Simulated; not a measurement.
# Phonons of Be (Im-3m, 1 atom in the cell) against volume, part 2 of 2

Wanted: mode Grüneisen parameters of Be (Im-3m, 1 atom in the cell).

DFT PBEsol, scalar-relativistic, plane waves, PAW.

So far, highest frequency on the path or at a solved wavevector (cm⁻¹): step 2 (phonons on a q mesh) 686; step 4 (phonons at the other volume, volume ratio 0.97) 712.

This is not the structure that Be takes at ambient pressure and room temperature (hexagonal, No. 194); it is a model or a phase of other conditions.

**5. Relaxing at another volume, volume ratio 1.03**

The volume is scaled by 1.03 and held; symmetry leaves nothing to relax, so this is a single point. The modes can then be followed against volume.

File input.yaml:

```yaml
crystal:
  lattice:
    - [-1.2587760673, 1.2587760673, 1.2587760673]
    - [1.2587760673, -1.2587760673, 1.2587760673]
    - [1.2587760673, 1.2587760673, -1.2587760673]
  atoms:
    - { symbol: Be, position: [0.0, 0.0, 0.0] }
kpoints:
  mp_grid: { grid: [24, 24, 24] }
hamiltonian:
  xc: pbesol
scf:
  occupations: { method: methfessel_paxton, width: 0.15 }
output:
  forces: true
  stress: true
  eigenvalues: true
```

Launch:

```sh
$ dft run input.yaml --threads 4 --pin off --max-ram 7168MiB --backend cpu --events-out ev --progress --plain --runs-dir out
```

Numbers of over 12 decimals in the logs are rounded to 6 here.

The log of the run:

```text
[...]
Crystal: 1 atoms, lattice volume = 7.978 Å³
Basis set: ecut = 420 eV, 141 PW (Γ), exchange–correlation on 30×30×30 points (8 copies of the dense FFT grid, shifted against one another)
Bands: 5, of which v1, the nominal top of the filled ones, is band 1 counted from 1 (0 counted from 0)
Symmetry: 48 space group operations
[...]
k-points: 413 of 13824
[...]
Internal energy: -90.248637 eV  (E = F + TS)
E sigma→0 (E₀):  -90.248725 eV
Entropy (-TS):   -0.000117 eV (-0.117 meV/atom)
Fermi energy:    8.986947 eV
[...]
--- Stress (GPa, compression-positive) ---
       -3.546761       0.000000       0.000000
       -0.000000      -3.546761      -0.000000
        0.000000      -0.000000      -3.546761
  P = ⅓ Tr σ = -3.5468 GPa (-35.468 kbar)
--- Band table (eV; the first three rows and the last of 413) ---
[...]
[key lines of the parts left out:]
SCF converged after 3 iterations
Free energy (F): -90.248754 eV
```

Run time: 0.54 s. Hardware: 4 threads of Arm Neoverse V1, shared host; peak memory 0.27 GiB; 1.5 s of CPU time.

Numbers from this step:

```yaml
pressure: -3.547 GPa
volume_per_atom: 7.978 Å³
```

The run ends at a pressure of -3.55 GPa.

**6. Phonons at the other volume, volume ratio 1.03**

The phonons are repeated at this volume on the same k and q meshes.

input.yaml, the sections that differ from step 5:

```yaml
output:
  eigenvalues: true
phonons:
  method: dfpt
  qmesh: [6, 6, 6]
  temperatures: { t_max: 1000, t_step: 50 }
  qpath:
    path:
      - [[0.0, 0.0, 0.0], [0.5, -0.5, 0.5], [0.0, 0.0, 0.5], [0.0, 0.0, 0.0], [0.25, 0.25, 0.25], [0.5, -0.5, 0.5]]
      - [[0.25, 0.25, 0.25], [0.0, 0.0, 0.5]]
    npoints: 10
# crystal, kpoints, hamiltonian, scf: as in step 5
```

The log of the run:

```text
[...]
Crystal: 1 atoms, lattice volume = 7.978 Å³
Basis set: ecut = 420 eV, 141 PW (Γ), exchange–correlation on 30×30×30 points (8 copies of the dense FFT grid, shifted against one another)
Bands: 5, of which v1, the nominal top of the filled ones, is band 1 counted from 1 (0 counted from 0)
Symmetry: 48 space group operations
k-points: 413 of 13824
[...]
E sigma→0 (E₀):  -90.248725 eV
Entropy (-TS):   -0.000117 eV (-0.117 meV/atom)
Fermi energy:    8.986948 eV
[...]
--- Band table (eV; the first three rows and the last of 413) ---
[...]
ASR residual: 2.091e-5 → 0.000e0 eV/Å²; symmetrization residual: 3.379e-16 eV/Å²
  ASR residual per site (eV/Å²): 2.09e-5
  Γ frequencies (cm⁻¹): 0.00 0.00 0.00
--- Phonons (arbitrary-q DFPT): 16 irreducible q on the 6×6×6 mesh ---
[...]
interpolated dispersion: 62 rows × 3 modes
[...]
[key lines of the parts left out:]
SCF converged after 5 iterations
Free energy (F): -90.248754 eV
```

It took 2.6 min on 4 threads; peak memory 1.6 GiB; 8.8 min of CPU time.

Numbers from this step:

| Quantity | Value |
| --- | --- |
| sum-rule residual before enforcement | 2.09e-5 eV/Å² |
| lowest frequency on the path | -76.56 cm⁻¹ |
| highest frequency on the path or at a solved wavevector | 661.0 cm⁻¹ |
| lowest mode on the q mesh (acoustic modes at Γ apart) | -76.56 cm⁻¹ |

The highest frequency on the path or at a solved wavevector is 661.0 cm⁻¹, -25.1 cm⁻¹ against the base run.

**7. Grüneisen parameters**

The Grüneisen parameter of a mode is minus the logarithmic change of its frequency with volume, −d ln ω / d ln V; weighted by heat capacity it gives the expansion.

This step gave:

| Quantity | Value |
| --- | --- |
| bulk modulus | 125.9 GPa |

The phonon branches at the labelled points (cm⁻¹):

| point | branch 1 | branch 2 | branch 3 |
| --- | --- | --- | --- |
| Γ | 0 | 0 | 0 |
| halfway | 500 | 500 | 511 |
| H | 665 | 665 | 665 |
| halfway | 506 | 629 | 659 |
| N | -40 | 605 | 670 |
| halfway | 73 | 444 | 481 |
| Γ | 0 | 0 | 0 |
| halfway | 206 | 206 | 646 |
| P | 426 | 426 | 426 |
| halfway | 480 | 605 | 605 |
| H | 665 | 665 | 665 |
| jump to P | 426 | 426 | 426 |
| halfway | 212 | 562 | 596 |
| N | -40 | 605 | 670 |

The same for volume x 0.97:

| point | branch 1 | branch 2 | branch 3 |
| --- | --- | --- | --- |
| Γ | 0 | 0 | 0 |
| H | 691 | 691 | 691 |
| N | 56 | 622 | 698 |
| Γ | 0 | 0 | 0 |
| P | 450 | 450 | 450 |
| H | 691 | 691 | 691 |
| P | 450 | 450 | 450 |
| N | 56 | 622 | 698 |

The same for volume x 1.03:

| point | branch 1 | branch 2 | branch 3 |
| --- | --- | --- | --- |
| Γ | 0 | 0 | 0 |
| H | 640 | 640 | 640 |
| N | -77 | 588 | 642 |
| Γ | 0 | 0 | 0 |
| P | 402 | 402 | 402 |
| H | 640 | 640 | 640 |
| P | 402 | 402 | 402 |
| N | -77 | 588 | 642 |

The first set of phonon branches as a text plot (rows in cm⁻¹):

```
    694 |                  *                **
    661 |          ***** ** ***            *             **    **
    628 |         *   *****    *              *       ***     *
    595 |       **     *   **** *                   ** *      ***
    563 |       *       *      *          *        *         *
    530 |                       *              *      *     **
    497 |     **         *       *                *         *
    464 |                                *       *   *     *
    431 |    *            *      *              *   *      *
    399 |                         *                *
    366 |   *                     *            * **        *
    333 |   *                      *    *     *
    300 |                          *         *
    268 |  *               *                                *
    235 |  *                        *       *                *
    202 |                           *      *
    169 |                              * **                   *
    136 | *                 *        *  *
    104 |                            *                         *
     71 |                       *****  *
     38 |                      *     *                          *
      5 |*                            *
    -27 |                    **
    -60 |
         Γ           H       N        Γ         P        H|P    N
```

**8. Summary of results**

| Item | Value |
| --- | --- |
| bulk modulus | 126 GPa |

No expansion is given, because modes are imaginary at one volume or more. Branches are matched by rank, so values near crossings are rough. With no gap, or one that is small against the smearing, the frequencies hang on the k mesh and the smearing, most of all near Kohn anomalies. A phonon run warned that its eigensolver left some bands unconverged in a pass.

[Logs are printed without paths, hosts, clocks, repeated set-up lines and the standing remarks that a program may print on its own settings, such as how far it seeks lower states.]

[Hosts, paths, dates, database ids (printed as entryN), source tags and the programs' standing remarks are cut or masked in the printed files.]
